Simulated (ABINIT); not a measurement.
Planning a run of ABINIT 10.8.3 on RbBr (Pm-3m). The input:

```
acell 3*1.0 Angstrom
rprim 
  4.126077300000 0.000000000000 0.000000000000
  0.000000000000 4.126077300000 0.000000000000
  0.000000000000 0.000000000000 4.126077300000
ntypat 2
znucl 37 35
natom 2
typat 1 2
xred 
  0.000000000000 0.000000000000 0.000000000000
  0.500000000000 0.500000000000 0.500000000000
pp_dirpath "pseudos"
pseudos "Rb.upf, Br.upf"
ecut 18
ngkpt 4 4 4
nshiftk 1
shiftk 0 0 0
kptopt 1
chksymbreak 0
istwfk *1
occopt 1
irdwfk 1
optdriver 4
nband 36
gwcalctyp 28
ecutsigx 18
symsigma 0
nkptgw 10
kptgw 
  0.0000000000 0.0000000000 0.0000000000
  0.2500000000 0.0000000000 0.0000000000
  0.5000000000 0.0000000000 0.0000000000
  0.2500000000 0.2500000000 0.0000000000
  0.5000000000 0.2500000000 0.0000000000
  0.5000000000 0.5000000000 0.0000000000
  0.2500000000 0.2500000000 0.2500000000
  0.5000000000 0.2500000000 0.2500000000
  0.5000000000 0.5000000000 0.2500000000
  0.5000000000 0.5000000000 0.5000000000
bdgw 
  1 14
  1 14
  1 14
  1 14
  1 14
  1 14
  1 14
  1 14
  1 14
  1 14
ecuteps 3.2
irdscr 1
ppmodel 1
irdqps 1
indata_prefix "in"
outdata_prefix "out"
tmpdata_prefix "tmp"
```

```sh
OMP_NUM_THREADS=1 mpirun -n 4 abinit run.abi > log
```

Question: How long will it take on 4 MPI ranks of Arm Neoverse V1, shared host, and how much memory?

It took 43 s; on shared hardware allow 22 s to 86 s. Peak host memory was 0.62 GiB.

[Paths, hosts, dates, memory and timing lines, banners, echoed tables and standing remarks are left out of the program output.]

[Logs are printed without paths, hosts, clocks, repeated set-up lines and the standing remarks that a program may print on its own settings, such as how far it seeks lower states.]

[Runs of the session that timed out or met a known fault of the program may be left out.]

[Hosts, paths, dates, database ids (printed as entryN), source tags and the programs' standing remarks are cut or masked in the printed files.]

[G0W0 gaps are taken among the corrected bands and points alone; a level outside them can change the order at an edge.]

[Where the unnamed code stands beside ABINIT at settings called matched, ABINIT's density can come from a denser mesh and the files from another edition; pairs whose starting gaps differed by over 0.03 eV were left out, so agreement reads better than it is.]
